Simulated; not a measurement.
# Polarisability and absorbance of two-dimensional InSbSe3 (model structure), part 2 of 2

Wanted: the polarisability per area and the absorbance of a InSbSe3 (model structure) sheet. The cell was made here by substitution or stacking, whether or not such a phase is known.

DFT, PBE, plane-wave PAW, default files, scalar-relativistic, independent-particle optical response without local fields.

So far: The starting structure; Relaxation.

### 3. Ground state and bands

The self-consistent density comes first; it also tells whether there is a gap, which decides the occupations and the need for a Drude term.

This step: DFT, PBE, plane-wave PAW, default files, scalar-relativistic, ground state.

File input.yaml:

```yaml
crystal:
  lattice:
    - [4.0550170625, -5.8e-09, 0.0]
    - [2.0275085363, 3.5117477861, 0.0]
    - [0.0, 0.0, 37.0453050456]
  atoms:
    - { symbol: Sb, position: [0.3333333333, 0.3333333333, 0.2598948098] }
    - { symbol: In, position: [0.6666666667, 0.6666666667, 0.3606115209] }
    - { symbol: Se, position: [0.0, 0.0, 0.3109838436] }
    - { symbol: Se, position: [0.6666666667, 0.6666666667, 0.2182845112] }
    - { symbol: Se, position: [0.3333333333, 0.3333333333, 0.3963757266] }
  periodic: [true, true, false]
kpoints:
  mp_grid: { grid: [8, 8, 1] }
  band_path:
    path:
      - [0.0, 0.0, 0.0]
      - [0.0, -0.5, 0.0]
      - [0.33333333, -0.33333333, 0.0]
      - [0.0, 0.0, 0.0]
    npoints: 20
scf:
  occupations: { method: fermi_dirac, width: 0.05 }
  n_extra_bands: 9
hamiltonian:
  xc: pbe
  pseudopotentials: { kind: paw }
output:
  forces: true
  stress: true
  populations: true
  write_bands: true
```

Launch:

```bash
$ dft run input.yaml --threads 4 --pin off --max-ram 8192MiB --backend cpu --events-out ev --progress --plain --runs-dir out
```

Numbers of over 12 decimals in the logs are rounded to 6 here.

The log of the run:

```text
[...]
Crystal: 5 atoms, lattice volume = 527.532 Å³
Basis set: ecut = 420 eV, 10299 PW (Γ), exchange–correlation on 60×60×500 points (8 copies of the dense FFT grid, shifted against one another)
Bands: 47, of which v1, the nominal top of the filled ones, is band 38 counted from 1 (37 counted from 0)
Symmetry: 6 space group operations
[...]
k-points: 10 of 64 (time reversal used)
[...]
SCF iter   1: F=—  HF=-28491.473353 eV  |F-HF|=—  |Δ(HF+E_count)|=         —  Δρ=9.17e-4  dr2=1.07e-2  ethr=1.77e-3  ⟨swp⟩=15.0  Hψ=2754  notcnv=0  defer=5
[...]
SCF iter  10: F=-28491.470434 eV  HF=-28491.470434 eV  |F-HF|=3.10e-9  |Δ(HF+E_count)|=   3.52e-8  Δρ=8.67e-7  dr2=1.18e-8  ethr=1.32e-10  ⟨swp⟩=18.4  Hψ=2406  notcnv=0
SCF 1 converged in 10 iterations: F = -28491.470434 eV  dr2 = 1.18e-8
[...]
NSCF: frozen V_eff on 61 k-points
SCF converged after 10 iterations
Free energy (F): -28491.470434 eV
[...]
Internal energy: -28491.470389 eV  (E = F + TS)
E sigma→0 (E₀):  -28491.470412 eV
Entropy (-TS):   -0.000045 eV (-0.009 meV/atom)
Fermi energy:    -5.232248 eV
[...]
--- Forces (eV/Å), atoms counted from 1 ---
  atom   1  Sb    -0.00000000    -0.00000000     0.00077757
  atom   2  In    -0.00000000     0.00000000     0.01068231
  atom   3  Se    -0.00000000     0.00000000    -0.00164610
  atom   4  Se     0.00000000     0.00000000    -0.00170534
  atom   5  Se     0.00000000     0.00000000    -0.00814217
  max |Σ_I F_I| component: 3.37e-5 eV/Å
--- 2D stress c σ (N/m, compression-positive) ---
       -0.031171       0.000000       0.000000
       -0.000000      -0.031171       0.000000
        0.000000       0.000000       0.000000
  P = ½ c Tr σ = -0.0312 N/m
--- Band table (eV; the first three rows and the last of 10) ---
  k-point 0: bands = [... 34 lower, -6.6989, -6.2322, -6.2322, -6.1427, -4.9110, -3.6198, -3.6169, -3.6169, ... 5 higher]
  k-point 1: bands = [... 34 lower, -6.8061, -6.7481, -6.2662, -5.7096, -4.4051, -3.7708, -3.3688, -2.8512, ... 5 higher]
  k-point 2: bands = [... 34 lower, -7.1605, -6.7086, -6.3699, -6.2035, -4.2513, -3.2823, -2.9408, -2.3721, ... 5 higher]
  k-point 9: bands = [... 34 lower, -7.8161, -7.5680, -6.8808, -5.8667, -4.2747, -2.9040, -2.4028, -1.7228, ... 5 higher]
  the weakly bound empty levels are not read free of the cell's end (no_gap_told)
--- Löwdin populations: 5 sites ---
  site symbol       q [e]
     0     Sb     14.3789
     1     In     12.6362
     2     Se     16.3303
     3     Se     16.2827
     4     Se     16.2013
  spilling = 0.002243 (of n_electrons = 76.000000)
```

The job ended after 20 s (4 threads of Intel Xeon Platinum 8175M at 2.50GHz (Skylake/Cascade Lake), shared host; peak memory 1.5 GiB).

In the SCF lines HF is the Harris–Foulkes energy and dr2 the Hartree energy of the density residual, in eV; the loop may stop once dr2 is under the threshold and the program's other checks hold. Hψ counts applications of the Hamiltonian.

This step gave:

- free energy: -28491.4704 eV
- Fermi energy: -5.232 eV
- gap by band count: 0.7481 eV
- electrons: 76
- symmetry operations: 6
- gap on the path: 0.7101 eV
- least direct gap on the path: 1.232 eV

There is a gap, 0.71 eV on the path, so no carriers' term is needed. The cell is left with forces up to 0.01 eV/Å after its relaxation.

The electronic bands at the labelled points (eV, zero at the Fermi level; v1 is the highest filled band, c1 the lowest empty one):

```tsv
point	v4	v3	v2	v1	c1	c2	c3	c4
Γ	-1.47	-1.00	-1.00	-0.91	0.32	1.61	1.61	1.61
halfway	-1.93	-1.48	-1.14	-0.97	0.98	1.95	2.29	2.86
M	-2.38	-1.82	-1.37	-1.32	0.58	1.80	2.56	3.13
halfway	-2.48	-2.34	-1.47	-0.88	1.03	2.20	2.39	3.48
K	-2.55	-2.26	-1.81	-0.58	0.96	2.27	3.13	3.46
halfway	-2.36	-1.80	-1.27	-0.53	1.17	1.92	2.34	3.15
Γ	-1.47	-1.00	-1.00	-0.91	0.32	1.61	1.61	1.61
```

### 4. Spectrum

With the density converged, the vertical transitions are summed over the zone.

This step: DFT, PBE, plane-wave PAW, default files, scalar-relativistic, independent-particle optical response without local fields.

input.yaml, the sections that differ from step 3:

```yaml
kpoints:
  mp_grid: { grid: [8, 8, 1] }
scf:
  occupations: { method: fixed }
output:
  optics:
    e_range: [0, 15]
    de: 0.05
    sigma: 0.05
    nscf_kmesh: { grid: [12, 12, 1] }
    bands: { spectra_wanted_up_to: 15 }
# crystal, hamiltonian: as in step 3
```

The log of the run:

```text
[...]
Crystal: 5 atoms, lattice volume = 527.532 Å³
Basis set: ecut = 420 eV, 10299 PW (Γ)
Bands: 46, of which v1, the nominal top of the filled ones, is band 38 counted from 1 (37 counted from 0)
Symmetry: 6 space group operations
[...]
k-points: 10 of 64 (time reversal used)
[...]
SCF iter   1: F=—  HF=-28491.475681 eV  |F-HF|=—  |Δ(HF+E_count)|=         —  Δρ=9.28e-4  dr2=1.35e-2  ethr=1.77e-3  ⟨swp⟩=7.1  Hψ=1732  notcnv=0  defer=56
[...]
SCF iter  12: F=-28491.470477 eV  HF=-28491.470477 eV  |F-HF|=5.82e-11  |Δ(HF+E_count)|=  7.28e-11  Δρ=3.59e-8  dr2=7.98e-12  ethr=1.00e-12  ⟨swp⟩=23.1  Hψ=3091  notcnv=0
SCF 1 converged in 12 iterations: F = -28491.470477 eV  dr2 = 7.98e-12
[...]
output.optics: what the bands over the 132 summed would add to eps1, eps2 and the energy-loss function is held between a lower and an upper bound (6 Lanczos steps). eps1, eps2 and their loss function (loss_summed_bands) are given on every row as the summed bands alone make them. Along an axis, on a row where the two bounds hold the loss function to about 1 % of the greater of itself and 0.5 % of |1/eps|, its cell (loss_completed) is given, with the completed eps1 and eps2 that it is formed of (a cell that is left empty reads nan in the table and null in the record). The two bounds hold it so along every axis on all 301 rows up to 15.000 eV. [rest of the remark cut]
SCF converged after 12 iterations
Free energy (F): -28491.470477 eV
[...]
Internal energy: -28491.470477 eV  (E = F + TS)
E sigma→0 (E₀):  -28491.470477 eV
Fermi energy:    -5.658914 eV
[...]
--- Band table (eV; the first three rows and the last of 10) ---
  k-point 0: bands = [... 34 lower, -6.6988, -6.2322, -6.2322, -6.1426, -4.9109, -3.6197, -3.6168, -3.6168, ... 4 higher]
  k-point 1: bands = [... 34 lower, -6.8060, -6.7480, -6.2662, -5.7095, -4.4050, -3.7707, -3.3687, -2.8511, ... 4 higher]
  k-point 2: bands = [... 34 lower, -7.1604, -6.7086, -6.3698, -6.2034, -4.2512, -3.2822, -2.9407, -2.3720, ... 4 higher]
  k-point 9: bands = [... 34 lower, -7.8160, -7.5679, -6.8807, -5.8666, -4.2746, -2.9039, -2.4027, -1.7227, ... 4 higher]
  ° read free of the cell's end (the report's vacuum.weakly_bound_levels)
```

Run time: 2 min. Hardware: 4 threads; peak memory 2.2 GiB; 7.5 min of CPU time.

Numbers from this step:

| Property | Result |
| --- | --- |
| static polarisability along x | 13.19 Å |
| onset (0.5 % absorbance, or the direct gap if higher) | 1.232 eV |
| strongest absorbance peak | 3.091 eV |
| peak absorbance | 38.42 % |
| least direct gap on the mesh | 1.232 eV |
| bands summed | 132 |
| spectra valid up to | 22.09 eV |
| program's estimate of the k-sum error in Im epsilon | 0.08 % |
| electrons in the f-sum | 32.04 |

The absorbance of the free sheet, E ∥ x or y has structure finer than the step of the table below, so its rows give means over 0.5 eV, whole bins alone (the curve runs from 0 to 15 eV). Peaks (eV: height): 1.70: 20.5, 2.45: 21.4, 3.10: 38.3, 3.85: 25.4, 5.40: 17.9, 7.50: 20.7.

Absorbance of the free sheet, E ∥ x or y against photon energy; means over each step:

```tsv
photon energy (eV)	absorbance of the free sheet, E ∥ x or y (%)
0.5	0
1.0	0.0863
1.5	11.7
2.0	14.2
2.5	16.4
3.0	26.6
3.5	22.2
4.0	17.9
4.5	15.0
5.0	9.96
5.5	12.7
6.0	10.0
6.5	10.2
7.0	13.0
7.5	16.6
8.0	14.2
8.5	11.3
9.0	9.36
9.5	8.51
10.0	7.95
10.5	6.88
11.0	6.70
11.5	6.33
12.0	5.57
12.5	5.07
13.0	4.60
13.5	4.19
14.0	3.93
14.5	3.34
```

The Im polarisability per area, E ∥ x or y has structure finer than the step of the table below, so its rows give means over 0.5 eV, whole bins alone (the curve runs from 0 to 15 eV). Peaks (eV: height): 1.70: 24.4, 2.45: 17.8, 3.10: 35.3, 3.85: 14.3.

Table of Im polarisability per area, E ∥ x or y by photon energy; means over each step:

```tsv
photon energy (eV)	Im polarisability per area, E ∥ x or y (Å)
0.5	0
1.0	0.111
1.5	14.0
2.0	13.5
2.5	12.8
3.0	21.2
3.5	13.3
4.0	8.92
4.5	6.28
5.0	3.52
5.5	4.23
6.0	2.93
6.5	2.75
7.0	3.39
7.5	4.25
8.0	3.31
8.5	2.39
9.0	1.82
9.5	1.55
10.0	1.36
10.5	1.11
11.0	1.03
11.5	0.927
12.0	0.778
12.5	0.673
13.0	0.585
13.5	0.510
14.0	0.461
14.5	0.375
```

The Re polarisability per area, E ∥ x or y by photon energy:

photon energy (eV), Re polarisability per area, E ∥ x or y (Å) and a bar from the least value:
```
      0.0       13.2 ##################
      0.5       13.9 ##################
      1.0       17.1 #####################
      1.5       27.2 ##############################
      2.0        6.0 ############
      2.5        4.2 ##########
      3.0       18.1 ######################
      3.5       -5.5 ##
      4.0       -7.4 
      4.5       -5.0 ##
      5.0       -3.6 ###
      5.5       -4.2 ###
      6.0       -2.3 ####
      6.5       -0.9 ######
      7.0       -1.1 #####
      7.5       -1.2 #####
      8.0       -2.8 ####
      8.5       -2.5 ####
      9.0       -2.3 ####
      9.5       -1.9 #####
     10.0       -2.0 #####
     10.5       -1.7 #####
     11.0       -1.5 #####
     11.5       -1.4 #####
     12.0       -1.5 #####
     12.5       -1.2 #####
     13.0       -1.2 #####
     13.5       -1.1 #####
     14.0       -1.0 #####
     14.5       -0.9 ######
     15.0       -0.8 ######
```

### 5. Static response with local fields

Perturbation theory gives the static response with local fields and the functional's kernel, and it needs no empty bands.

This step: DFT, PBE, plane-wave PAW, default files, scalar-relativistic, static field response by perturbation theory with local fields.

input.yaml: that of step 4 with these lines changed.

```diff
@@ -19,8 +19,2 @@
   pseudopotentials: { kind: paw }
-output:
-  optics:
-    e_range: [0, 15]
-    de: 0.05
-    sigma: 0.05
-    nscf_kmesh: { grid: [12, 12, 1] }
-    bands: { spectra_wanted_up_to: 15 }
+dielectric: {}
```

The log of the run:

```text
[...]
Crystal: 5 atoms, lattice volume = 527.532 Å³
Basis set: ecut = 420 eV, 10299 PW (Γ), exchange–correlation on 60×60×500 points (8 copies of the dense FFT grid, shifted against one another)
Bands: 46, of which v1, the nominal top of the filled ones, is band 38 counted from 1 (37 counted from 0)
Symmetry: 6 space group operations
k-points: 21 of 64 (irreducible under 2 space group operations, time reversal used)
[...]
SCF iter   1: F=—  HF=-28491.475680 eV  |F-HF|=—  |Δ(HF+E_count)|=         —  Δρ=9.30e-4  dr2=1.34e-2  ethr=1.77e-3  ⟨swp⟩=7.2  Hψ=3619  notcnv=0  defer=120
[...]
SCF iter  12: F=-28491.470429 eV  HF=-28491.470429 eV  |F-HF|=1.82e-11  |Δ(HF+E_count)|=  8.08e-10  Δρ=5.38e-8  dr2=8.16e-11  ethr=1.00e-12  ⟨swp⟩=23.5  Hψ=5511  notcnv=0
SCF 1 converged in 12 iterations: F = -28491.470429 eV  dr2 = 8.16e-11
[...]
DFPT response loops at Γ: preconditioner auto → none (the input reference at scf.mixing.eps_inf says where Resta's filter doesn't serve); β = 0.50; Broyden in place of MSR1
── the response to a field inside a basis, on 10×10×1 k-points: an SCF that follows is theirs, and a resumed run solves both again ──
Bands: 39, of which v1, the nominal top of the filled ones, is band 38 counted from 1 (37 counted from 0)
k-points: 30
[...]
Eigensolver: Dense (30 Hₖ)
SCF iter   1: F=—  HF=-28491.388054 eV  |F-HF|=—  |Δ(HF+E_count)|=         —  Δρ=1.55e-4  dr2=5.74e-5  ethr=1.00e-1
[...]
SCF iter   6: F=-28491.388095 eV  HF=-28491.388095 eV  |F-HF|=2.31e-8  |Δ(HF+E_count)|=   4.57e-8  Δρ=2.78e-6  dr2=6.49e-8  ethr=2.00e-9
SCF 1 converged in 6 iterations: F = -28491.388095 eV  dr2 = 6.49e-8
[...]
SCF converged after 12 iterations
Free energy (F): -28491.470429 eV
[...]
Internal energy: -28491.470429 eV  (E = F + TS)
E sigma→0 (E₀):  -28491.470429 eV
Fermi energy:    -5.658960 eV
[...]
--- Band table (eV; the first three rows and the last of 21) ---
  k-point 0: bands = [... 34 lower, -6.6988, -6.2322, -6.2322, -6.1426, -4.9109, -3.6197, -3.6168, -3.6168, ... 4 higher]
  k-point 1: bands = [... 34 lower, -6.8060, -6.7481, -6.2662, -5.7096, -4.4051, -3.7708, -3.3688, -2.8512, ... 4 higher]
  k-point 2: bands = [... 34 lower, -7.1605, -6.7086, -6.3698, -6.2034, -4.2512, -3.2822, -2.9407, -2.3720, ... 4 higher]
  k-point 20: bands = [... 34 lower, -8.1447, -7.3365, -6.6664, -5.8609, -4.3292, -2.7403, -2.5330, -2.0220, ... 4 higher]
  ° read free of the cell's end (the report's vacuum.weakly_bound_levels)
--- Dielectric response (ions clamped): 3 representative field directions + reference, inside a basis on a mesh of 100 k-points (Σ response iterations 21) ---
  ε∞ (high-frequency dielectric tensor):
        5.198238     0.000000    -0.000000
        0.000000     5.198238    -0.000000
       -0.000000    -0.000000     1.229987
  α∞ (the layer's polarisability for a field applied outside it; Å, Gaussian; ε∞ is over the cell's 37.045 Å):
       12.376286     0.000000    -0.000000
        0.000000    12.376286    -0.000000
       -0.000000    -0.000000     0.677996
  Born effective charges Z* (e; rows j = field, columns β = displacement):
    site 0:
         6.35671    0.00000   -0.00000
         0.00000    6.35671   -0.00000
        -0.00000   -0.00000    0.17206
    site 1:
         4.75266    0.00000   -0.00000
         0.00000    4.75266   -0.00000
         0.00000   -0.00000    0.28914
    site 2:
        -4.54743   -0.00000    0.00000
        -0.00000   -4.54743    0.00000
         0.00000    0.00000   -0.23183
    site 3:
        -4.22106   -0.00000    0.00000
        -0.00000   -4.22106    0.00000
         0.00000    0.00000   -0.08722
    site 4:
        -2.34088   -0.00000   -0.00000
        -0.00000   -2.34088    0.00000
         0.00000    0.00000   -0.14214
  Z* charge neutrality: 1.777e-2 e pre-enforcement
  solved inside a basis spanned on kpoints, on 10×10×1 k-points transformed towards the longest dipole: ε∞ is read to err by 3.1e-2, Z* by 3.4e-2 e (field_mesh: kpoints solves on kpoints); Z* is corrected for what the basis lacks
```

Elapsed: 2.3 min, on 4 threads; peak memory 3.2 GiB.

This step gave:

| Quantity | Value |
| --- | --- |
| static polarisability along x | 12.38 Å |

Polarisability per area with local fields (Å):

```
12.38  0.00  0.00
 0.00 12.38  0.00
 0.00  0.00  0.68
```

Diagonal elements. Born, by row:

```tsv
atom	Z*xx (e)	Z*yy (e)	Z*zz (e)
Sb1	6.357	6.357	0.172
In2	4.753	4.753	0.289
Se3	-4.547	-4.547	-0.232
Se4	-4.221	-4.221	-0.087
Se5	-2.341	-2.341	-0.142
```

The principal values of the polarisability per area with local fields are 0.68, 12.38 and 12.38 Å.

### 6. What came out

```yaml
gap_on_the_path: 0.710 eV
least_direct_gap_on_the_path: 1.23 eV
static_polarisability_along_x: 13.2 Å
onset_0p5_absorbance_or_the_direct_gap_if_higher: 1.23 eV
strongest_absorbance_peak: 3.09 eV
peak_absorbance: 38.4 %
static_polarisability_along_x_static_response_with_local_fields: 12.4 Å
```

What this shows: At this level (PBE, independent particles) the InSbSe3 sheet has a static in-plane polarisability of 13.19 Å (12.38 Å with local fields) and absorbs 9.1 % of green light at normal incidence. The gap is indirect (0.71 eV), so absorption without phonons can begin only at the direct gap of 1.23 eV. In the base run the highest peak of the absorbance is 38.4 % of normally incident light, at 3.09 eV (E ∥ x, up to 15 eV). With local fields and the functional's kernel the static response is 12.4 against 13.2 for independent particles (-6 %). In the base spectrum excitons and phonon-assisted transitions are missing, and so are local fields; PBE gaps are as a rule too small, which pulls the onset down and the polarisability up. In the base run ε includes the program's bounded estimate of what the bands above those summed add. Spin-orbit coupling is left out although heavy atoms are present. In the base run the cell is 37.0 Å high, and the in-plane polarisability is (ε − 1) times that height over 4π; a run in another cell uses its own height.

[Logs are printed without paths, hosts, clocks, repeated set-up lines and the standing remarks that a program may print on its own settings, such as how far it seeks lower states.]

[Hosts, paths, dates, database ids (printed as entryN), source tags and the programs' standing remarks are cut or masked in the printed files.]
